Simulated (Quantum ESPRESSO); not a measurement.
# NbB2 (P6/mmm): zone-centre phonons

Aim: the zone-centre modes of NbB2 (P6/mmm).

Calculated with Quantum ESPRESSO 7.5; DFT LDA, scalar-relativistic, plane waves, PseudoDojo norm-conserving pseudopotentials.

This is a report of a sequence of runs, with most program output left out.

The database entry behind the starting cell differs from later determinations by our own check (an axis about 1.2 % long against later determinations), so it need not match the best structure at ambient conditions.

### 1. Starting point

The structure is hexagonal, space group P6/mmm (No. 191). Conventional cell: a = 3.086 Å, b = 3.086 Å, c = 3.306 Å, α = 90.00°, β = 90.00°, γ = 120.00°. Nearest to Nb lie 12 B at 2.43 Å. B has 3 B at 1.78 Å and 6 Nb at 2.43 Å nearest. Farther neighbours are not listed.

Structure file:

```cif
data_structure
_symmetry_space_group_name_H-M 'P 1'
_symmetry_Int_Tables_number 1
_cell_length_a 3.0860
_cell_length_b 3.0860
_cell_length_c 3.3060
_cell_angle_alpha 90.000
_cell_angle_beta 90.000
_cell_angle_gamma 120.000
_cell_volume 27.27
loop_
_atom_site_label
_atom_site_type_symbol
_atom_site_fract_x
_atom_site_fract_y
_atom_site_fract_z
_atom_site_occupancy
Nb1 Nb 0.00000 0.00000 0.00000 1
B2 B 0.33333 0.66667 0.50000 1
B3 B 0.66667 0.33333 0.50000 1
```

### 2. A probe with smearing

Before anything dear is run, a loose run with smearing shows whether this is a metal and how far the cell is from rest.

Input file probe.in:

```
 &control
    calculation='scf',
    prefix='x',
    outdir='./tmp',
    pseudo_dir='./pseudo',
    tprnfor=.true.,
    tstress=.true.,
    verbosity='high',
 /
 &system
    ibrav=0,
    nat=3,
    ntyp=2,
    ecutwfc=82.0,
    occupations='smearing',
    smearing='gaussian',
    degauss=0.01,
 /
 &electrons
    conv_thr=1.0d-07,
    mixing_beta=0.7,
    electron_maxstep=100,
 /
ATOMIC_SPECIES
 Nb     92.9064  Nb.upf
 B      10.8100  B.upf
CELL_PARAMETERS angstrom
     3.086000000    0.000000000    0.000000000
    -1.543000000    2.672554396    0.000000000
     0.000000000    0.000000000    3.306000000
ATOMIC_POSITIONS crystal
 Nb     0.000000000   0.000000000   0.000000000
 B      0.333333333   0.666666667   0.500000000
 B      0.666666667   0.333333333   0.500000000
K_POINTS automatic
 6 6 6 0 0 0
```

Run with:

```bash
$ OMP_NUM_THREADS=1 mpirun -n 4 pw.x -nk 4 -in probe.in > probe.out
```

Run time: 3.6 s. Hardware: 4 MPI ranks of Arm Neoverse V2, shared host.

Numbers from this step:

```
volume per atom   : 9.089 Å³
pressure          : -4.533 GPa
gap on the k-mesh : 0 eV
```

No gap opens on this mesh, so smearing is kept; the start stands at -4.5 GPa.

### 3. Relaxing the cell and atoms

The relaxation runs at a cutoff a fifth above that of the response, since stress converges more slowly with the basis than frequencies do. Forces and stress are brought to rest with tight thresholds.

Input file relax.in:

```
 &control
    calculation='vc-relax',
    prefix='x',
    outdir='./tmp',
    pseudo_dir='./pseudo',
    tprnfor=.true.,
    tstress=.true.,
    forc_conv_thr=2.0d-05,
    etot_conv_thr=1.0d-07,
    nstep=40,
 /
 &system
    ibrav=0,
    nat=3,
    ntyp=2,
    ecutwfc=98,
    occupations='smearing',
    smearing='mv',
    degauss=0.02,
 /
 &electrons
    conv_thr=1.0d-11,
    mixing_beta=0.7,
    electron_maxstep=100,
 /
 &ions
 /
 &cell
    press_conv_thr=0.2,
 /
ATOMIC_SPECIES
 Nb     92.9064  Nb.upf
 B      10.8100  B.upf
CELL_PARAMETERS angstrom
     3.086000000    0.000000000    0.000000000
    -1.543000000    2.672554396    0.000000000
     0.000000000    0.000000000    3.306000000
ATOMIC_POSITIONS crystal
 Nb     0.000000000   0.000000000   0.000000000
 B      0.333333333   0.666666667   0.500000000
 B      0.666666667   0.333333333   0.500000000
K_POINTS automatic
 15 15 12 0 0 0
```

Run with:

```bash
$ OMP_NUM_THREADS=1 mpirun -n 4 pw.x -nk 4 -in relax.in > relax.out
```

It took 2.7 min on 4 MPI ranks.

Step by step:

```csv
step,energy less that of the first step (eV),largest force (eV/Å),pressure (GPa),volume (Å³)
1,0.0000,0.0000,-4.71,27.27
2,-0.0046,0.0000,2.71,26.62
3,-0.0067,0.0000,-0.03,26.84
4,-0.0067,0.0000,-0.03,26.84
5,-0.0067,0.0000,0.00,26.84
6,-0.0067,0.0000,0.00,26.84
7,-0.0067,0.0000,0.00,26.84
```

```csv
"conventional cell, symmetrised",before,after,change
a (Å),3.086,3.075,-0.3 %
b (Å),3.086,3.075,-0.3 %
c (Å),3.306,3.277,-0.9 %
volume (Å³/atom),9.09,8.95,-1.6 %
```

The relaxed structure:

```
Nb B
1.0
     3.07529    0.00000    0.00000
    -1.53764    2.66328    0.00000
     0.00000    0.00000    3.27681
Nb B
1 2
Direct
  0.00000 0.00000 0.00000
  0.33333 0.66667 0.50000
  0.66667 0.33333 0.50000
```

The last row of the table of steps is pw.x's closing run on a basis chosen anew for the final cell, so its energy can jump.

Read from the output:

* volume per atom: 8.946 Å³
* pressure: 0.001 GPa

The volume changes by -1.6 % from the cell with which this run began.

### 4. Self-consistent run for the response

The response is built on this ground state, so it is converged far tighter than an energy would need. Smearing stays on, as the first look found no gap above 0.3 eV.

Input file scf.in:

```
 &control
    calculation='scf',
    prefix='x',
    outdir='./tmp',
    pseudo_dir='./pseudo',
    tprnfor=.true.,
    tstress=.true.,
 /
 &system
    ibrav=0,
    nat=3,
    ntyp=2,
    ecutwfc=82.0,
    occupations='smearing',
    smearing='mv',
    degauss=0.02,
 /
 &electrons
    conv_thr=1.0d-12,
    mixing_beta=0.7,
    electron_maxstep=100,
 /
ATOMIC_SPECIES
 Nb     92.9064  Nb.upf
 B      10.8100  B.upf
CELL_PARAMETERS angstrom
     3.075286999    0.000000000    0.000000000
    -1.537643499    2.663276665    0.000000000
     0.000000000    0.000000000    3.276810180
ATOMIC_POSITIONS crystal
 Nb     0.000000000   0.000000000   0.000000000
 B      0.333333333   0.666666667   0.500000000
 B      0.666666667   0.333333333   0.500000000
K_POINTS automatic
 15 15 12 0 0 0
```

Run with:

```bash
$ OMP_NUM_THREADS=1 mpirun -n 4 pw.x -nk 4 -in scf.in > scf.out
```

Run time: 29 s. Hardware: 4 MPI ranks.

Numbers from this step:

```yaml
pressure: -0.04900 GPa
```

The cell stands at -0.049 GPa, close enough for phonons.

### 5. Zone-centre response

At q = 0 one unit cell holds all displacements; symmetry groups them into irreducible representations that are solved one by one. With smeared occupations no response to a homogeneous field can be asked.

Input file ph.in:

```
phonons
 &inputph
    prefix='x',
    outdir='./tmp',
    fildyn='g.dyn',
    tr2_ph=1.0d-18,
    alpha_mix(1)=0.4,
    nmix_ph=8,
 /
0.000000000000 0.000000000000 0.000000000000
```

Run with:

```bash
$ OMP_NUM_THREADS=1 mpirun -n 4 ph.x -nk 4 -in ph.in > ph.out
```

It took 6.8 min on 4 MPI ranks; 27 min of CPU time.

Numbers from this step:

```yaml
largest_acoustic_frequency_at_the_zone_centre_before_the_sum_rule: -0.51 cm⁻¹
highest_optical_zone_centre_mode_no_lo_to_term: 811.0 cm⁻¹
lowest_optical_zone_centre_mode: 433.5 cm⁻¹
```

The acoustic modes at Γ come out as far as 0.5 cm⁻¹ from zero, where they should vanish, a small numerical error.

### 6. Zone-centre analysis

A rigid shift of the crystal must cost nothing, but grids and finite bases break this; the acoustic sum rule is imposed before the matrix is diagonalised again.

Input file dynmat.in:

```
 &input
    fildyn='g.dyn',
    asr='crystal',
    fileig='dynmat.eig',
 /
```

Run with:

```bash
$ dynmat.x -in dynmat.in > dynmat.out
```

It took 0.46 s on 1 thread.

Unit eigenvectors of the mass-weighted matrix after the sum rule; no LO-TO term. Modes at Γ, with each element's share of the kinetic energy:

| mode | frequency (cm⁻¹) | symmetry | Nb % | B % |
| --- | --- | --- | --- | --- |
| 1 | 0.0 | acoustic | 81 | 19 |
| 2 | 0.0 | acoustic | 81 | 19 |
| 3 | 0.0 | acoustic | 81 | 19 |
| 4 | 433.5 | E1u | 19 | 81 |
| 5 | 433.5 | E1u | 19 | 81 |
| 6 | 494.6 | A2u | 19 | 81 |
| 7 | 561.4 | B1g | 0 | 100 |
| 8 | 811.0 | E2g | 0 | 100 |
| 9 | 811.0 | E2g | 0 | 100 |

Displacements in mode 5 (433.5 cm⁻¹), the largest set to 1:
```
Nb1 -0.23  0.21  0.00
B2   1.00 -0.92  0.00
B3   1.00 -0.92  0.00
```

Displacements in mode 9 (811.0 cm⁻¹), the largest set to 1:
```
Nb1  0.00  0.00  0.00
B2   1.00 -0.51  0.00
B3  -1.00  0.51  0.00
```

The rule moves no optical mode by more than 0.1 cm⁻¹.

### 7. Summary of results

| Item | Value |
| --- | --- |
| space group after relaxation | P6/mmm |
| volume per atom | 8.95 Å³ |
| highest optical zone-centre mode (no LO-TO term) | 811.0 cm⁻¹ |
| lowest optical zone-centre mode | 433.5 cm⁻¹ |
| imaginary optical modes at the zone centre (no q mesh in this session) | none |

At the LDA level the optical modes of NbB2 (P6/mmm) at the zone centre run from 433 to 811 cm⁻¹. Of the 6 optical modes, 3 are infrared active alone, 1 is silent and 2 are Raman active alone; inversion symmetry keeps the two sets apart. Left out of this account: PBE with PseudoDojo NC, since it is gradient-corrected and no frozen-mode check or second program bears its response out; PBEsol with PseudoDojo NC, since it is gradient-corrected and no frozen-mode check or second program bears its response out. What is said of the levels holds for those shown. These are harmonic frequencies at zero temperature: anharmonic shifts and linewidths and thermal expansion are left out. In a metal the frequencies hang on the k mesh and the smearing, most of all near Kohn anomalies. The runs are without spin polarisation, although the cell has an odd electron count or an open d or f shell, so a magnetic state was not tested.

[Host names and launcher messages were left out of these logs when they were recorded.]

[Logs are printed without paths, hosts, clocks, repeated set-up lines and the standing remarks that a program may print on its own settings, such as how far it seeks lower states.]

[Hosts, paths, dates, database ids (printed as entryN), source tags and the programs' standing remarks are cut or masked in the printed files.]
